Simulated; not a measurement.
# Charge state +2 of Ta_Li in LiTaF6 (R-3)

How does the lattice of LiTaF6 (R-3) respond to Ta_Li at charge +2, and which states lie at the filling edge? The model is a cell of 64 host atoms with 1 Li taken out and 1 Ta put in.

Method: plane-wave PAW DFT, PBEsol; relaxation and single points of a defect supercell at fixed charge in a uniform background.

## Step 1: Set-up

The cell holds 64 atoms: 7 Li, 9 Ta and 48 F. Cell: a = 11.134 Å, b = 11.134 Å, c = 11.134 Å, α = 60.0°, β = 60.0°, γ = 60.0°. It derives from LiTaF6 (space group R-3). Nearest the centre at fractional (0.250, 0.750, 0.750): Ta25 at 0.00 Å, F29 at 2.03 Å, F30 at 2.03 Å, F27 at 2.03 Å, F31 at 2.03 Å, F32 at 2.03 Å, F28 at 2.03 Å, Ta2 at 3.94 Å. The cell carries charge +2.

Coordinates:

```xyz
64
Lattice="5.5634 3.2120 9.0934 -5.5634 3.2120 9.0934 0.0000 -6.4240 9.0934" Properties=species:S:1:pos:R:3 pbc="T T T"
Li    0.0000    0.0000    6.8200
Ta    0.0000    0.0000    0.0000
F     1.4170   -0.8578    7.9924
F    -1.4514   -0.7983    7.9924
F     0.0343    1.6561    7.9924
F    -1.4170    0.8578    5.6477
F     1.4514    0.7983    5.6477
F    -0.0343   -1.6561    5.6477
Li    0.0000   -3.2120   11.3667
Ta    0.0000   -3.2120    4.5467
F     1.4170   -4.0698   12.5391
F    -1.4514   -4.0103   12.5391
F     0.0343   -1.5559   12.5391
F    -1.4170   -2.3542   10.1944
F     1.4514   -2.4137   10.1944
F    -0.0343   -4.8681   10.1944
Li   -2.7817    1.6060   11.3667
Ta   -2.7817    1.6060    4.5467
F    -1.3646    0.7482   12.5391
F    -4.2331    0.8077   12.5391
F    -2.7474    3.2621   12.5391
F    -4.1987    2.4638   10.1944
F    -1.3303    2.4043   10.1944
F    -2.8160   -0.0501   10.1944
Ta   -2.7817   -1.6060   15.9134
Ta   -2.7817   -1.6060    9.0934
F    -1.3646   -2.4638   17.0858
F    -4.2331   -2.4043   17.0858
F    -2.7474    0.0501   17.0858
F    -4.1987   -0.7482   14.7411
F    -1.3303   -0.8077   14.7411
F    -2.8160   -3.2621   14.7411
Li    2.7817    1.6060   11.3667
Ta    2.7817    1.6060    4.5467
F     4.1987    0.7482   12.5391
F     1.3303    0.8077   12.5391
F     2.8160    3.2621   12.5391
F     1.3646    2.4638   10.1944
F     4.2331    2.4043   10.1944
F     2.7474   -0.0501   10.1944
Li    2.7817   -1.6060   15.9134
Ta    2.7817   -1.6060    9.0934
F     4.1987   -2.4638   17.0858
F     1.3303   -2.4043   17.0858
F     2.8160    0.0501   17.0858
F     1.3646   -0.7482   14.7411
F     4.2331   -0.8077   14.7411
F     2.7474   -3.2621   14.7411
Li    0.0000    3.2120   15.9134
Ta    0.0000    3.2120    9.0934
F     1.4170    2.3542   17.0858
F    -1.4514    2.4137   17.0858
F     0.0343    4.8681   17.0858
F    -1.4170    4.0698   14.7411
F     1.4514    4.0103   14.7411
F    -0.0343    1.5559   14.7411
Li    0.0000    0.0000   20.4601
Ta    0.0000    0.0000   13.6401
F     1.4170   -0.8578   21.6325
F    -1.4514   -0.7983   21.6325
F     0.0343    1.6561   21.6325
F    -1.4170    0.8578   19.2878
F     1.4514    0.7983   19.2878
F    -0.0343   -1.6561   19.2878
```

Screening for the image-charge correction: ε∞ = 2.05, ε0 = 6.02, from a response run on this crystal (DFPT, PBEsol) at that run's own cell.

The cell's shortest repeat is 11.1 Å.

Spin is on, and the cell's moment is fixed at 2 μB.

## Step 2: Geometry, PBEsol

Random displacements of about 0.05 Å break the site symmetry at the start, so that the relaxation can reach a distorted minimum if there is one. Forces are taken at one point at (¼, ¼, ¼). The cell holds 2 electrons fewer than the neutral one, with a uniform background that keeps it neutral on the whole. The moment is locked at 2 μB to get this spin state; other moments, where tried, are runs of their own.

Contents of qp2_M2.relax/input.yaml:

```yaml
crystal:
  lattice:
    - [2.78168827, 1.60600849, 4.54669974]
    - [-2.78168827, 1.60600849, 4.54669974]
    - [0.0, -3.21201693, 4.54669976]
  atoms:
    - { symbol: Li, position: [0.5, 0.5, 0.5] }
    - { symbol: Ta, position: [0.0, 0.0, 0.0] }
    - { symbol: F, position: [0.75164152, 0.24222291, 0.76398235] }
    - { symbol: F, position: [0.24222291, 0.76398235, 0.75164152] }
    - { symbol: F, position: [0.76398235, 0.75164152, 0.24222291] }
    - { symbol: F, position: [0.24835848, 0.75777709, 0.23601765] }
    - { symbol: F, position: [0.75777709, 0.23601765, 0.24835848] }
    - { symbol: F, position: [0.23601765, 0.24835848, 0.75777709] }
  supercell: [2, 2, 2]
  defects: [{ substitution: { at: 24, symbol: Ta } }]
total_charge: 2
basis:
  ecutwfc: 420
  xc_grid: 2
hamiltonian:
  xc: pbesol
kpoints:
  mp_grid: { grid: [1, 1, 1], shift: [0.25, 0.25, 0.25] }
magnetization:
  spin_polarized: true
  initial_magnetization: 2
  spin_locking: { lock_magnetization: hard }
scf:
  occupations: { method: fixed }
  max_iter: 60
output:
  forces: true
  charged_corrections: { epsilon: 2.05, static_epsilon: 6.02 }
relax:
  f_tol: 0.02
  max_steps: 80
  random_displacement: { amplitude: 0.05, seed: 2265 }
checkpoint:
  write: "../qp2_M2.relax.run"
  compress: false
  write_wavefunctions: true
  write_every: 100000
```

Launch:

```bash
> dft run input.yaml --threads 4 --pin off --max-ram 7536MiB --backend cpu --events-out ev --progress --plain --runs-dir out
```

Numbers of over 12 decimals in the logs are rounded to 6 here.

The program printed:

```text
[... repeated set-up lines and file paths are left out, and long positions are rounded to six places ...]
Engine: dft, aarch64-unknown-linux-gnu
Pseudopotentials: kind: paw
Pseudopotential: Li, paw, valence charge 3, recommended cutoff 420 eV (normal), Li.paw
Pseudopotential: Ta, paw, valence charge 13, recommended cutoff 420 eV (normal), Ta.paw
Pseudopotential: F, paw, valence charge 7, recommended cutoff 420 eV (normal), F.paw
Functional definition: PBEsol
  exchange = pbesol_x
  correlation = pbesol_c
Crystal: 64 atoms, lattice volume = 974.976 Å³
Basis set: ecut = 420 eV, 19063 PW (Γ), exchange–correlation on 150×150×150 points (8 copies of the dense FFT grid, shifted against one another)
Bands: 301, of which v1, the nominal top of the filled ones, is band 236 counted from 1 (235 counted from 0)
Symmetry: 1 space group operations
k-points: 1
Non-local potential: Li, projectors of the file, l = 0: 3, l = 1: 2, l = 2: 1
Non-local potential: Ta, projectors of the file, l = 0: 3, l = 1: 2, l = 2: 2, l = 3: 1
Non-local potential: F, projectors of the file, l = 0: 2, l = 1: 2, l = 2: 1
PAW form: soft (Blöchl's): semilocal exchange-correlation on the pseudo side does not see the compensation charge
PAW frozen core: Ta, regenerated for the run's functional, and the local potential with it (the file was generated under x = pbe(κ = 0.804, μ = 0.219515), c = pbe(β = 0.066725))
PAW frozen core: F, regenerated for the run's functional, and the local potential with it (the file was generated under x = pbe(κ = 0.804, μ = 0.219515), c = pbe(β = 0.066725))
PAW one-centre angular grid: Li, 110 points (default); XC on 64 Gauss nodes
PAW one-centre angular grid: Ta, 590 points (default); XC on 64 Gauss nodes
PAW one-centre angular grid: F, 110 points (default); XC on 64 Gauss nodes
Initial density: superposition of atomic densities (chi_scale 0.1, normalization cell, long waves kept (reshape's long-wave potential 0.63 eV rms))
Starting moments: Σ|m| = 2 μB on 64 of 64 sites
Initial wavefunctions: pseudopotential atomic-orbital guess
Functional: x = pbesol(κ = 0.804, μ = 0.123457), c = pbesol(β = 0.046)
SCF iter   1: F=—  HF=-128193.075749 eV  |F-HF|=—  |Δ(HF+E_count)|=         —  Δρ=4.12e-2 (↑4.12e-2 ↓3.53e-2)  dr2=7.76e1  dr2_m=8.65e-1  M=2.000 μB ∫|m|=2.147 μB  β_m=0.30  ethr=3.10e-3  ⟨swp⟩=5.0  Hψ=1818  notcnv=0  defer=120
preconditioner: auto → Resta (q_TF=auto, 2.418 Å⁻¹)  ε∞=3.7  [insulator: Δε(μ)=0.052 eV  Ē_g=14.113 eV  n_scr=258 (ndim 8)  ℏωp=23.4 eV  f_vac=0.201  ε∞_Penn≈3.7]
spin=Collinear: Resta preconditioning applied to the charge; magnetization (m = ρ↑ − ρ↓) channel mixes plain (no charge-response kernel on spin).
SCF iter   2: F=—  HF=-128179.287714 eV  |F-HF|=—  |Δ(HF+E_count)|=    1.38e1  Δρ=2.10e-2 (↑2.10e-2 ↓1.82e-2)  dr2=1.60e1  dr2_m=4.59e-1  M=2.000 μB ∫|m|=2.109 μB  β_m=0.39  ethr=3.10e-3  ⟨swp⟩=3.0  Hψ=1094  notcnv=0  defer=120
SCF iter   3: F=—  HF=-128175.575292 eV  |F-HF|=—  |Δ(HF+E_count)|=    3.71e0  Δρ=1.00e-2 (↑1.00e-2 ↓9.16e-3)  dr2=3.95e0  dr2_m=9.62e-2  M=2.000 μB ∫|m|=2.090 μB  β_m=0.51  ethr=3.10e-3  ⟨swp⟩=3.0  Hψ=867  notcnv=0  defer=120
SCF iter   4: F=—  HF=-128174.671883 eV  |F-HF|=—  |Δ(HF+E_count)|=   9.03e-1  Δρ=2.85e-3 (↑2.85e-3 ↓2.66e-3)  dr2=4.24e-1  dr2_m=2.11e-3  M=2.000 μB ∫|m|=2.079 μB  β_m=0.64  ethr=8.37e-4  ⟨swp⟩=3.5  Hψ=1011  notcnv=0  defer=125
SCF iter   5: F=—  HF=-128174.748387 eV  |F-HF|=—  |Δ(HF+E_count)|=   7.65e-2  Δρ=1.82e-3 (↑1.72e-3 ↓1.82e-3)  dr2=1.50e-1  dr2_m=3.67e-4  M=2.000 μB ∫|m|=2.087 μB  β_m=0.63  ethr=8.98e-5  ⟨swp⟩=2.0  Hψ=895  notcnv=0  defer=125
SCF iter   6: F=—  HF=-128174.791076 eV  |F-HF|=—  |Δ(HF+E_count)|=   4.27e-2  Δρ=5.51e-4 (↑5.51e-4 ↓5.35e-4)  dr2=1.36e-2  dr2_m=1.21e-4  M=2.000 μB ∫|m|=2.094 μB  β_m=0.77  ethr=3.18e-5  ⟨swp⟩=2.0  Hψ=898  notcnv=0  defer=126
SCF iter   7: F=—  HF=-128174.819815 eV  |F-HF|=—  |Δ(HF+E_count)|=   2.87e-2  Δρ=3.45e-4 (↑3.32e-4 ↓3.45e-4)  dr2=3.47e-3  dr2_m=4.88e-5  M=2.000 μB ∫|m|=2.094 μB  β_m=0.73  ethr=2.89e-6  ⟨swp⟩=3.5  Hψ=925  notcnv=0  defer=126
SCF iter   8: F=—  HF=-128174.824542 eV  |F-HF|=—  |Δ(HF+E_count)|=   4.73e-3  Δρ=1.59e-4 (↑1.59e-4 ↓1.34e-4)  dr2=7.74e-4  dr2_m=1.86e-5  M=2.000 μB ∫|m|=2.092 μB  β_m=0.72  ethr=7.36e-7  ⟨swp⟩=2.0  Hψ=933  notcnv=0  defer=126
SCF iter   9: F=—  HF=-128174.825141 eV  |F-HF|=—  |Δ(HF+E_count)|=   5.98e-4  Δρ=6.43e-5 (↑6.43e-5 ↓4.31e-5)  dr2=7.53e-5  dr2_m=7.72e-6  M=2.000 μB ∫|m|=2.092 μB  β_m=0.83  ethr=1.64e-7  ⟨swp⟩=2.0  Hψ=938  notcnv=0  defer=126
SCF iter  10: F=—  HF=-128174.825213 eV  |F-HF|=—  |Δ(HF+E_count)|=   7.26e-5  Δρ=4.69e-5 (↑4.69e-5 ↓2.02e-5)  dr2=2.07e-5  dr2_m=3.99e-6  M=2.000 μB ∫|m|=2.091 μB  β_m=0.91  ethr=1.60e-8  ⟨swp⟩=2.5  Hψ=945  notcnv=0  defer=126
SCF iter  11: F=—  HF=-128174.825221 eV  |F-HF|=—  |Δ(HF+E_count)|=   7.50e-6  Δρ=4.07e-5 (↑4.07e-5 ↓2.45e-5)  dr2=2.09e-5  dr2_m=2.23e-6  M=2.000 μB ∫|m|=2.091 μB  β_m=0.92  ethr=2.12e-9  ⟨swp⟩=4.0  Hψ=1781  notcnv=0
SCF iter  12: F=—  HF=-128174.825219 eV  |F-HF|=—  |Δ(HF+E_count)|=   1.98e-6  Δρ=1.98e-5 (↑1.98e-5 ↓9.97e-6)  dr2=4.43e-6  dr2_m=6.07e-7  M=2.000 μB ∫|m|=2.091 μB  β_m=0.96  ethr=2.12e-9  ⟨swp⟩=2.0  Hψ=1902  notcnv=0
SCF iter  13: F=-128174.825218 eV  HF=-128174.825219 eV  |F-HF|=5.35e-7  |Δ(HF+E_count)|=   2.54e-7  Δρ=8.39e-6 (↑8.39e-6 ↓6.05e-6)  dr2=1.32e-6  dr2_m=7.42e-8  M=2.000 μB ∫|m|=2.091 μB  ethr=9.39e-10  ⟨swp⟩=3.5  Hψ=1537  notcnv=0
SCF 1 converged in 13 iterations: F = -128174.825218 eV  dr2 = 1.32e-6
  greatest PAW one-centre occupation: 1.000 electrons in one spin orbital (limit 2), on the Ta atom at site 33 (counted from 0), in its partial waves of l = 0
relax step   1: F+E_penalty+E_count = -128174.82521835 eV  Δ(F+E_penalty+E_count) = +0.000e0 eV  max|allowed force component| = 6.144e0 eV/Å  Δτ_max = 0.0000 Å  (13 SCF iters, dr2 threshold 1.00e-5 eV, accepted)
[... the SCF cycles and remarks between the steps are left out from here to the last step ...]
relax step   2: F+E_penalty+E_count = -128177.58437381 eV  Δ(F+E_penalty+E_count) = -2.759e0 eV  max|allowed force component| = 1.481e0 eV/Å  Δτ_max = 0.1246 Å  (8 SCF iters, dr2 threshold 1.00e-4 eV, accepted)
relax step   3: F+E_penalty+E_count = -128176.88504729 eV  Δ(F+E_penalty+E_count) = +6.993e-1 eV  max|allowed force component| = 2.638e0 eV/Å  Δτ_max = 0.1794 Å  (14 SCF iters, dr2 threshold 1.00e-4 eV, rejected (line search))
relax step   4: F+E_penalty+E_count = -128177.86394067 eV  Δ(F+E_penalty+E_count) = -2.796e-1 eV  max|allowed force component| = 2.837e-1 eV/Å  Δτ_max = 0.0897 Å  (13 SCF iters, accepted)
[...]
relax step  12: F+E_penalty+E_count = -128177.95686940 eV  Δ(F+E_penalty+E_count) = -1.640e-2 eV  max|allowed force component| = 1.038e-1 eV/Å  Δτ_max = 0.0975 Å  (8 SCF iters, dr2 threshold 3.74e-6 eV, accepted)
relax step  13: F+E_penalty+E_count = -128177.96047563 eV  Δ(F+E_penalty+E_count) = -3.606e-3 eV  max|allowed force component| = 9.198e-2 eV/Å  Δτ_max = 0.0623 Å  (7 SCF iters, dr2 threshold 7.68e-6 eV, accepted)
relax step  14: F+E_penalty+E_count = -128177.96462808 eV  Δ(F+E_penalty+E_count) = -4.152e-3 eV  max|allowed force component| = 4.499e-2 eV/Å  Δτ_max = 0.0318 Å  (6 SCF iters, dr2 threshold 6.64e-6 eV, accepted)
relax step  15: F+E_penalty+E_count = -128177.95881120 eV  Δ(F+E_penalty+E_count) = +5.817e-3 eV  max|allowed force component| = 1.943e-1 eV/Å  Δτ_max = 0.0246 Å  (8 SCF iters, dr2 threshold 4.84e-7 eV, rejected (line search))
SCF iter   1: F=—  HF=-128177.966146 eV  |F-HF|=—  |Δ(HF+E_count)|=         —  Δρ=9.01e-4 (↑9.01e-4 ↓8.63e-4)  dr2=1.12e-2  dr2_m=1.53e-4  M=2.000 μB ∫|m|=2.101 μB  β_m=0.30  ethr=2.21e-5  ⟨swp⟩=5.0  Hψ=1240  notcnv=0  defer=126
SCF iter   2: F=—  HF=-128177.964835 eV  |F-HF|=—  |Δ(HF+E_count)|=   1.31e-3  Δρ=6.15e-4 (↑6.15e-4 ↓5.88e-4)  dr2=4.78e-3  dr2_m=8.24e-5  M=2.000 μB ∫|m|=2.101 μB  β_m=0.57  ethr=2.38e-6  ⟨swp⟩=1.0  Hψ=632  notcnv=0  defer=126
SCF iter   3: F=—  HF=-128177.964366 eV  |F-HF|=—  |Δ(HF+E_count)|=   4.70e-4  Δρ=1.32e-4 (↑1.32e-4 ↓1.24e-4)  dr2=3.49e-4  dr2_m=5.61e-6  M=2.000 μB ∫|m|=2.101 μB  β_m=0.54  ethr=1.01e-6  ⟨swp⟩=2.0  Hψ=932  notcnv=0  defer=126
SCF iter   4: F=—  HF=-128177.964344 eV  |F-HF|=—  |Δ(HF+E_count)|=   2.18e-5  Δρ=4.57e-5 (↑4.57e-5 ↓3.57e-5)  dr2=5.11e-5  dr2_m=1.98e-6  M=2.000 μB ∫|m|=2.101 μB  β_m=0.77  ethr=7.39e-8  ⟨swp⟩=2.0  Hψ=846  notcnv=0  defer=114
SCF iter   5: F=—  HF=-128177.965671 eV  |F-HF|=—  |Δ(HF+E_count)|=   1.33e-3  Δρ=1.56e-5 (↑1.56e-5 ↓1.25e-5)  dr2=5.19e-6  dr2_m=2.15e-7  M=2.000 μB ∫|m|=2.101 μB  β_m=0.77  ethr=1.08e-8  ⟨swp⟩=2.0  Hψ=936  notcnv=0  defer=114
SCF iter   6: F=—  HF=-128177.965672 eV  |F-HF|=—  |Δ(HF+E_count)|=   5.45e-7  Δρ=9.76e-6 (↑9.76e-6 ↓7.49e-6)  dr2=1.73e-6  dr2_m=8.31e-8  M=2.000 μB ∫|m|=2.101 μB  β_m=0.76  ethr=1.10e-9  ⟨swp⟩=2.0  Hψ=912  notcnv=0  defer=114
SCF iter   7: F=—  HF=-128177.965672 eV  |F-HF|=—  |Δ(HF+E_count)|=   5.26e-8  Δρ=4.34e-6 (↑4.34e-6 ↓2.18e-6)  dr2=2.38e-7  dr2_m=3.00e-8  M=2.000 μB ∫|m|=2.101 μB  β_m=0.80  ethr=3.66e-10  ⟨swp⟩=2.0  Hψ=905  notcnv=0  defer=114
iter 8 did not close the SCF: its close was put off for a magnetic moment that had not settled (scf_convergence_deferred on its scf_iter line)
SCF iter   8: F=-128177.965672 eV  HF=-128177.965672 eV  |F-HF|=1.51e-8  |Δ(HF+E_count)|=   8.22e-8  Δρ=1.60e-6 (↑1.60e-6 ↓9.89e-7)  dr2=4.17e-8  dr2_m=3.13e-9  M=2.000 μB ∫|m|=2.101 μB  β_m=0.84  ethr=2.12e-11  ⟨swp⟩=4.0  Hψ=1541  notcnv=0
SCF iter   9: F=-128177.965672 eV  HF=-128177.965672 eV  |F-HF|=1.62e-8  |Δ(HF+E_count)|=   6.64e-9  Δρ=9.72e-7 (↑9.72e-7 ↓7.76e-7)  dr2=2.18e-8  dr2_m=8.41e-10  M=2.000 μB ∫|m|=2.101 μB  ethr=8.83e-12  ⟨swp⟩=2.0  Hψ=1747  notcnv=0
SCF 16 converged in 9 iterations: F = -128177.965672 eV  dr2 = 2.18e-8
relax step  16: F+E_penalty+E_count = -128177.96567206 eV  Δ(F+E_penalty+E_count) = -1.044e-3 eV  max|allowed force component| = 1.907e-2 eV/Å  Δτ_max = 0.0120 Å  (9 SCF iters, accepted)
NSCF: frozen V_eff on 1 k-points
the band table was solved once a step of the walk had ended and its energy, with any forces and stress, was formed, with the checks that follow a solve (2475 applications of the Hamiltonian). They found nothing against the state; [...]
SCF converged after 9 iterations
Stability checked in part: among states of this total moment the steps that led to this state did not find it unstable. No probe was made; neither looks for a lower state of another moment (fixed_total_moment; see scf.lower_state_search)
Magnetization: 2.0000 μB (237.0000 up, 235.0000 down)
Absolute magnetization: 2.1096 μB (∫|ρ↑−ρ↓|, with the PAW one-centre terms)
Spin contamination: 0.0034 ħ² per cell (⟨S²⟩ above its minimum at these occupations)
Per-site moments (μB) at R_I (Å): [(-6.5870817585830315e-6, 0.834590), (0.030541, 0.775994), (-0.000754738, 0.780260), [... 61 left out ...]
Free energy (F): -128177.965672 eV
Harris-Foulkes:  -128177.965672 eV  (|F-HF|=1.62e-8)
Internal energy: -128177.965672 eV  (E = F + TS)
E sigma→0 (E₀):  -128177.965672 eV
Fermi energy:    4.534832 (↑ 4.534832, ↓ -0.220766) eV
--- Per-component energies (eV) ---
  E_band       = -6175.995097
  E_kinetic    = 13252.165912
  E_local      = -48392.257893  (includes V_loc(G=0)·N_el)
  E_nonlocal   = 3456.923599
  E_hartree    = 18254.922050
  E_xc         = -5750.200029
  E_vxc        = -6728.775232  (∫ρ·V_xc dr)
  E_paw        = -83883.493574  (= ΣΔE_a)
  E_vpaw       = -4273.993811  (= ΣTr[D̂ρ^β])
  E_aug_tail   = 0.099953  (compensation charges beyond the density's cutoff)
  E_ewald      = -25120.085755
  E_core_change = 3.960065  (= ΣΔE_core)
  E_smearing   = -0.000000  (= −TS)
  E_closure    = 0.000000  (closes the sum)
  E_deformation_potential = 20.343004  (in the stress; not in F)
  Σ components = -128177.965672   (vs F -128177.965672, Δ=0.00e0)
--- Forces (eV/Å), atoms counted from 1 ---
  atom   1  Li     0.00137802    -0.00096247    -0.00058294
  atom   2  Ta     0.00256067     0.00094972    -0.01571572
  [... 22 atoms left out ...]
  atom  25  Ta     0.00572239    -0.00144932    -0.00278216
  [... 1 atom left out ...]
  atom  27  F      0.00137507    -0.00517610     0.00336030
  atom  28  F      0.00217749    -0.00449060     0.00243769
  atom  29  F     -0.00012128    -0.00439161     0.00197356
  atom  30  F     -0.00163813     0.00011054    -0.00076158
  atom  31  F      0.00103932     0.00143550    -0.00277650
  atom  32  F     -0.00159876     0.00236618    -0.00301591
  [... 9 atoms left out ...]
  atom  42  Ta     0.00973090     0.00509561    -0.00713150
  [... 7 atoms left out ...]
  atom  50  Ta    -0.00101654    -0.00174355    -0.00897302
  [... 14 atoms left out ...]
  max |Σ_I F_I| component: 5.76e-6 eV/Å
--- Charged-cell corrections in eV (Makov–Payne, q = +2.000 e, ε = 6.020) ---
  F (periodic)     = -128177.965672  (uncorrected; the corrections below are reported, never added to it)
  E_corr1          = +1.393457  (monopole, q²α_M/2εL)
  F Makov-Payne    = -128176.572215  (F + E_corr1; no measured alignment; for a localised charge, not one spread in a band: unchecked)
  no potential alignment in this run, which stands beside a crystal: run the host's input off dft write-host-input, and read the two finished runs by dft place-levels (neither reads a slab, a wire or a sheet, whose cell leaves a vacuum)
--- Band table (eV) ---
  k-point 0 ↑: bands = ["-66.9302", "-66.9295", "-66.9272", "-66.9266", [... 293 left out ...] "11.9043", "11.9485", "12.7086", "12.7314"]
  k-point 0 ↓: bands = ["-66.9073", "-66.9064", "-66.9043", "-66.9033", [... 293 left out ...] "11.9381", "11.9760", "12.7745", "12.8150"]
--- Relaxed structure (16 steps of the walk, 13 accepted, 0 SCFs on fresh bases) ---
  F+E_penalty+E_count = -128177.96567206 eV   max|allowed force component| = 1.907e-2 eV/Å
  atoms:
    - { symbol: Li, position: [0.249671, 0.250337, 0.250083] }
    - { symbol: Ta, position: [-0.008310, 0.005785, 0.009594] }
    [... 22 atoms left out ...]
    - { symbol: Ta, position: [0.249543, 0.750445, 0.750087] }
    [... 1 atom left out ...]
    - { symbol: F, position: [0.357239, 0.622999, 0.896523] }
    - { symbol: F, position: [0.119184, 0.900833, 0.860485] }
    - { symbol: F, position: [0.397486, 0.856413, 0.623152] }
    - { symbol: F, position: [0.141979, 0.877823, 0.603578] }
    - { symbol: F, position: [0.379867, 0.600199, 0.639508] }
    - { symbol: F, position: [0.101817, 0.644200, 0.877181] }
    [... 9 atoms left out ...]
    - { symbol: Ta, position: [0.504485, 0.009873, 0.492918] }
    [... 7 atoms left out ...]
    - { symbol: Ta, position: [0.509436, 0.492613, 0.004900] }
    [... 14 atoms left out ...]
```

The job ended after 7.5 min (4 threads of Arm Neoverse V2, shared host; peak memory 3.2 GiB).

Relaxation path:

| step | energy less that of the first step (eV) | largest force component (eV/Å) |
| --- | --- | --- |
| 1 | 0.0000 | 6.1436 |
| 2 | -2.7592 | 1.4811 |
| 3 | -2.0598 | 2.6378 |
| 4 | -3.0387 | 0.2837 |
| 5 | -3.0670 | 0.3708 |
| 6 | -3.0925 | 0.0831 |
| 7 | -3.0955 | 0.0346 |
| 8 | -3.0965 | 0.0364 |
| 9 | -3.1012 | 0.0859 |
| 10 | -3.0904 | 0.2608 |
| 11 | -3.1152 | 0.0725 |
| 12 | -3.1317 | 0.1038 |
| 13 | -3.1353 | 0.0920 |
| 14 | -3.1394 | 0.0450 |
| 15 | -3.1336 | 0.1943 |
| 16 | -3.1405 | 0.0191 |

Relaxation steps 3, 10, 15 were tried and not accepted.

The atoms that moved most (Å, from the sites as typed, ahead of the random displacement, the mean shift of all atoms taken out):

| atom | dx | dy | dz | length |
| --- | --- | --- | --- | --- |
| F36 | -0.080 | 0.276 | -0.024 | 0.288 |
| F39 | 0.080 | -0.275 | 0.025 | 0.287 |
| F37 | 0.278 | -0.038 | -0.038 | 0.283 |
| F40 | -0.277 | 0.037 | 0.038 | 0.282 |
| F35 | -0.184 | -0.203 | -0.014 | 0.275 |
| F38 | 0.185 | 0.201 | 0.013 | 0.274 |
| F3 | 0.036 | -0.177 | -0.117 | 0.215 |
| F6 | -0.034 | 0.173 | 0.117 | 0.212 |

The largest force component ends at 0.0191 eV/Å, within the tolerance of 0.02 eV/Å. The energy fell by 3.14 eV, counted from the randomly displaced start.

Neighbours of Ta25 at the end:

| atom | distance (Å) |
| --- | --- |
| F30 | 2.011 |
| F27 | 2.012 |
| F29 | 2.012 |
| F32 | 2.012 |
| F28 | 2.064 |
| F31 | 2.065 |
| Ta42 | 4.048 |
| Ta18 | 4.049 |
| Ta10 | 4.050 |
| Ta50 | 4.051 |
| Ta2 | 4.052 |
| Ta58 | 4.052 |

(Part 1 of 2 ends here.)

[Logs are printed without paths, hosts, clocks, repeated set-up lines and the standing remarks that a program may print on its own settings, such as how far it seeks lower states.]

[Hosts, paths, dates, database ids (printed as entryN), source tags and the programs' standing remarks are cut or masked in the printed files.]

[A defect's name tells the site on which it was built; relaxed atoms can leave that site.]

[For some hosts the program warned that the k-mesh of the response run may be too coarse for force constants and the static dielectric constant; such warnings are not shown here.]
